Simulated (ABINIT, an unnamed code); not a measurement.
# AlAs (F-43m): G0W0 on several meshes in ABINIT, part 2 of 2

Wanted: mesh dependence of G0W0 for AlAs (F-43m).

ABINIT 10.8.3; PBE and many-body steps on it, plane waves. Known limits of the many-body steps: not at the basis limit; no spin-orbit coupling; coarse k mesh.

So far. Step 4 (6×6×6): The gap on the mesh goes from 1.44 eV to 2.00 eV, a correction of +0.56 eV. Step 5 (Empty states on the mesh, 4×4×4 mesh, 187 bands): On this mesh the gap is 1.436 eV.

## (6) Screening, 4×4×4 mesh, 179 bands, screening to 212.2 eV

This step: RPA screening on PBE, plane waves, norm-conserving pseudopotentials.

Contents of run.abi:

```
acell 3*1.0 Angstrom
rprim 
  0.000000000000 2.830400000000 2.830400000000
  2.830400000000 0.000000000000 2.830400000000
  2.830400000000 2.830400000000 -0.000000000000
ntypat 2
znucl 13 33
natom 2
typat 1 2
xred 
  0.000000000000 0.000000000000 0.000000000000
  0.250000000000 0.250000000000 0.250000000000
pp_dirpath "pseudos"
pseudos "Al.upf, As.upf"
ecut 44
ngkpt 4 4 4
nshiftk 1
shiftk 0 0 0
kptopt 1
chksymbreak 0
istwfk *1
occopt 1
irdwfk 1
optdriver 3
nband 179
ecuteps 7.8
inclvkb 2
awtr 1
symchi 1
indata_prefix "in"
outdata_prefix "out"
tmpdata_prefix "tmp"
```

Started as:

```bash
> OMP_NUM_THREADS=1 mpirun -n 4 abinit run.abi > log
```

The program printed:

```text
.Version 10.8.3 of ABINIT. v10.8.2 released Aug 2026.

 Symmetries : space group F-4 3 m (#216); Bravais cF (face-center cubic)
[... echo of the input left out ...]
== DATASET  1 ==================================================================
-   mpi_nproc: 4, omp_nthreads: 1 (-1 if OMP is not activated)

--- !DatasetInfo
iteration_state: {dtset: 1, }
dimensions: {natom: 2, nkpt: 8, mband: 179, nsppol: 1, nspinor: 1, nspden: 1, mpw: 4314, }
cutoff_energies: {ecut:  44.0, pawecutdg:  -1.0, }
electrons: {nelect:   2.60000000E+01, charge:   0.00000000E+00, occopt:   1.00000000E+00, tsmear:   1.00000000E-02, }

 SCREENING: Calculation of the susceptibility and dielectric matrices

 Based on a program developped by R.W. Godby, V. Olevano, G. Onida, and L. Reining.
 Incorporated in ABINIT by V. Olevano, G.-M. Rignanese, and M. Torrent.
.Using double precision arithmetic ; gwpc =  8

[... cell and pseudopotentials left out ...]
--------------------------------------------------------------------------------

 ==== K-mesh for the wavefunctions ====
 Number of points in the irreducible wedge :     8
[... list of points left out ...]
 Together with 24 symmetry operations and time-reversal symmetry
 yields    64 points in the full Brillouin Zone.

 ==== Q-mesh for the screening function ====
 Number of points in the irreducible wedge :     8
[... list of points left out ...]
 Together with 24 symmetry operations and time-reversal symmetry
 yields    64 points in the full Brillouin Zone.

 setmesh: FFT mesh size selected  =    32x   32x   32
          total number of points  =        32768

 vcoul_init : cutoff-mode = AUXILIARY_FUNCTION
 q-points for optical limit:   1
     1)      0.000010    0.000020    0.000030

- screening: taking advantage of time-reversal symmetry
- Maximum band index for partially occupied states nbvw = 13
- Remaining bands to be divided among processors   nbcw = 166
- Number of bands treated by each node ~41

 Number of electrons calculated from density =   26.0000; Expected =   26.0000
 average of density, n =  0.084958
 r_s =    1.4111
 omega_plasma =   28.1162 [eV]

 calculating chi0 at frequencies [eV] :
  1    0.000000E+00    0.000000E+00
  2    0.000000E+00    2.811624E+01

--------------------------------------------------------------------------------
  q-point number  1        q = ( 0.000000, 0.000000, 0.000000) [r.l.u.]
--------------------------------------------------------------------------------
[... chi0 elements left out ...]
 For q-point:  0.000010 0.000020 0.000030
  dielectric constant =  14.2215
  dielectric constant without local fields =  15.9598

  Average fulfillment of the sum rule on Im[epsilon] for q-point    1 :     53.51  [%]
[... wings left out ...]
  q-point number  2        q = ( 0.250000, 0.000000, 0.000000) [r.l.u.]
--------------------------------------------------------------------------------
[... chi0 elements left out ...]
  Average fulfillment of the sum rule on Im[epsilon] for q-point    2 :     59.24  [%]

 [... 6 further q-points ...]
```

Numbers from this step:

* ε∞ with local fields, on this mesh, along the program's q direction: 14.22
* the same without local fields: 15.96
* plasma frequency: 28.12 eV
* plane waves in the screening matrix: 331

## (7) 4×4×4

This step: G0W0 on PBE, plane waves, norm-conserving pseudopotentials.

run.abi: that of step 6 with these lines changed.

```diff
@@ -23,8 +23,17 @@
 irdwfk 1
-optdriver 3
+optdriver 4
 nband 179
+gwcalctyp 0
+ecutsigx 44
+symsigma 1
+nkptgw 2
+kptgw 
+  0.0000000000 0.0000000000 0.0000000000
+  0.5000000000 0.5000000000 0.0000000000
+bdgw 
+  11 17
+  12 15
 ecuteps 7.8
-inclvkb 2
-awtr 1
-symchi 1
+irdscr 1
+ppmodel 1
 indata_prefix "in"
```

The program printed:

```text
.Version 10.8.3 of ABINIT. v10.8.2 released Aug 2026.

 Symmetries : space group F-4 3 m (#216); Bravais cF (face-center cubic)
[... echo of the input left out ...]
== DATASET  1 ==================================================================
-   mpi_nproc: 4, omp_nthreads: 1 (-1 if OMP is not activated)

--- !DatasetInfo
iteration_state: {dtset: 1, }
dimensions: {natom: 2, nkpt: 8, mband: 179, nsppol: 1, nspinor: 1, nspden: 1, mpw: 4314, }
cutoff_energies: {ecut:  44.0, pawecutdg:  -1.0, }
electrons: {nelect:   2.60000000E+01, charge:   0.00000000E+00, occopt:   1.00000000E+00, tsmear:   1.00000000E-02, }

 SIGMA: Calculation of the GW corrections

 Based on a program developped by R.W. Godby, V. Olevano, G. Onida, and L. Reining.
 Incorporated in ABINIT by V. Olevano, G.-M. Rignanese, and M. Torrent.
.Using double precision arithmetic ; gwpc =  8

[... cell and pseudopotentials left out ...]
--------------------------------------------------------------------------------

 ==== K-mesh for the wavefunctions ====
 Number of points in the irreducible wedge :     8
[... list of points left out ...]
 Together with 24 symmetry operations and time-reversal symmetry
 yields    64 points in the full Brillouin Zone.

 ==== Q-mesh for screening function ====
 Number of points in the irreducible wedge :     8
[... list of points left out ...]
 Together with 24 symmetry operations and time-reversal symmetry
 yields    64 points in the full Brillouin Zone.

 vcoul_init : cutoff-mode = AUXILIARY_FUNCTION
 q-points for optical limit:   1
     1)      0.000010    0.000020    0.000030
 setmesh: FFT mesh size selected  =    45x   45x   45
          total number of points  =        91125

 Number of electrons calculated from density =   26.0000; Expected =   26.0000
[...]
number of omega for Sigma on real axis              0
 max omega for Sigma on real axis  [eV]           0.00
 zcut for avoiding poles [eV]                     0.10

 EPSILON^-1 parameters (SCR file):
 dimension of the eps^-1 matrix on file            331
 dimension of the eps^-1 matrix used               331
 number of plane-waves for wavefunctions          4279
 number of bands                                   179
 number of q-points in IBZ                           8
 number of frequencies                               2
 number of real frequencies                          1
 number of imag frequencies                          1

 matrix elements of self-energy operator (all in [eV])

 Perturbative Calculation

--- !SelfEnergy_ee
iteration_state: {dtset: 1, }
kpoint     : [   0.000,    0.000,    0.000, ]
spin       : 1
KS_gap     :    2.044
QP_gap     :    2.801
Delta_QP_KS:    0.757
data: !SigmaeeData |
     Band     E0 <VxcDFT>   SigX SigC(E0)      Z dSigC/dE  Sig(E)    E-E0       E
       11   4.434 -13.057 -14.997   1.117   0.785  -0.273 -13.704  -0.647   3.787
       12   4.434 -13.057 -14.997   1.117   0.785  -0.273 -13.704  -0.647   3.787
       13   4.434 -13.057 -14.997   1.117   0.785  -0.273 -13.704  -0.647   3.787
[...]
--- !SelfEnergy_ee
iteration_state: {dtset: 1, }
kpoint     : [   0.500,    0.500,    0.000, ]
spin       : 1
KS_gap     :    3.609
QP_gap     :    4.329
Delta_QP_KS:    0.720
data: !SigmaeeData |
     Band     E0 <VxcDFT>   SigX SigC(E0)      Z dSigC/dE  Sig(E)    E-E0       E
[...]
14   5.870  -8.423  -4.736  -3.819   0.803  -0.246  -8.529  -0.106   5.763
       15   6.735  -9.140  -5.244  -3.877   0.800  -0.250  -9.125   0.015   6.750

== END DATASET(S) ==============================================================
================================================================================

 -outvars: echo values of variables after computation  --------
           etotal      0.0000000000E+00
            nband         179
             nkpt           8
          spgroup         216
 [... the other variables as echoed above ...]

 Calculation completed.
```

Hardware: 4 MPI ranks.

This step gave:

```yaml
g0w0_gap_on_the_points_computed: 1.976 eV
starting_gap_on_the_mesh: 1.436 eV
k_of_the_valence_top: 0, 0, 0
k_of_the_conduction_bottom: 0.5, 0.5, 0
z_at_the_valence_top: 0.785
z_at_the_conduction_bottom: 0.803
least_direct_g0w0_gap_on_the_computed_points: 2.801 eV
```

Against G0W0 in ABINIT (6×6×6 mesh, 179 bands, screening to 212.2 eV, Godby-Needs plasmon pole), the gap moves by −0.024 eV.

## (8) Side by side

```tsv
run	mesh	bands	screening cutoff (eV)	DFT gap (eV)	gap on the mesh (eV)	direct (eV)	ε∞ used
6×6×6	6×6×6	179	212.2	1.436	2.000	2.802	10.14
4×4×4	4×4×4	179	212.2	1.436	1.976	2.801	14.22
```

## (9) Results

```yaml
6x6x6: 2.000 eV
4x4x4: 1.976 eV
known_limits: not at the basis limit; no spin-orbit coupling; coarse k mesh
```

**Reading.** 4×4×4: −0.024 eV against 6×6×6. Bands and cutoff are finite, so the gap is not at the basis limit. The miss can reach some tenths of an eV and take either sign; the mesh is an error of its own. In the G0W0 runs levels were corrected at 2 k points alone, so a gap called «on the mesh» is the least over those, and an edge elsewhere would be missed. The many-body steps are scalar-relativistic: spin-orbit coupling is not in them.

[Paths, hosts, dates, memory and timing lines, banners, echoed tables and standing remarks are left out of the program output.]

[Logs are printed without paths, hosts, clocks, repeated set-up lines and the standing remarks that a program may print on its own settings, such as how far it seeks lower states.]

[Runs of the session that timed out or met a known fault of the program may be left out.]

[Hosts, paths, dates, database ids (printed as entryN), source tags and the programs' standing remarks are cut or masked in the printed files.]

[G0W0 gaps are taken among the corrected bands and points alone; a level outside them can change the order at an edge.]

[Where the unnamed code stands beside ABINIT at settings called matched, ABINIT's density can come from a denser mesh and the files from another edition; pairs whose starting gaps differed by over 0.03 eV were left out, so agreement reads better than it is.]
